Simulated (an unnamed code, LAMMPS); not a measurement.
## Liquid aqueous KCl at 333 K (200 atoms): a reference run and its variants

Density of this cell: 1.20 g/cm³. The cell holds 200 atoms: 62 O, 124 H, 7 K and 7 Cl. Its edges and angles: a = 13.146 Å, b = 13.146 Å, c = 13.146 Å, α = 90.0°, β = 90.0°, γ = 90.0°. 62 H2O, 7 K+, 7 Cl- placed at random, at 1.2 g/cm³; overlaps pushed apart, then 10 ps at 433 K with Joung-Cheatham ions (J. Phys. Chem. B 112, 9020 (2008)); SPC/E water (Berendsen, Grigera and Straatsma, J. Phys. Chem. 91, 6269 (1987)). Snapshot after 20 ps at 333 K and fixed volume. The starting density is a measured one.

Geometry: as built.

Reference run: Kohn-Sham DFT, PBE, PAW (set soft_2), plane waves (unnamed code), cutoff 420 eV, Γ point, fixed occupations.

| Property | Result |
| --- | --- |
| r.m.s. force component | 0.5253 eV/Å |
| pressure | -1.683 GPa |
| gap (highest filled to lowest empty level) | 3.996 eV |
| SCF cycles | 9 |
| time | 4.5 s on 1 × NVIDIA H100 80GB HBM3 with 6 threads of AMD EPYC 7R13 (Zen 3), shared host |

Variants, in no order:
A. functional r2SCAN (500 eV)
B. functional PBEsol
C. functional LDA

Q: Order the variants from the smallest to the largest r.m.s. change of the forces.

B, C, A.

| variant | Δ force, r.m.s. (meV/Å) | share of r.m.s. force (%) |
| --- | --- | --- |
| B. functional PBEsol | 95.7 | 18.2 |
| C. functional LDA | 165 | 31.4 |
| A. functional r2SCAN (500 eV) | 255 | 48.5 |

[Hosts, paths, dates, database ids (printed as entryN), source tags and the programs' standing remarks are cut or masked in the printed files.]
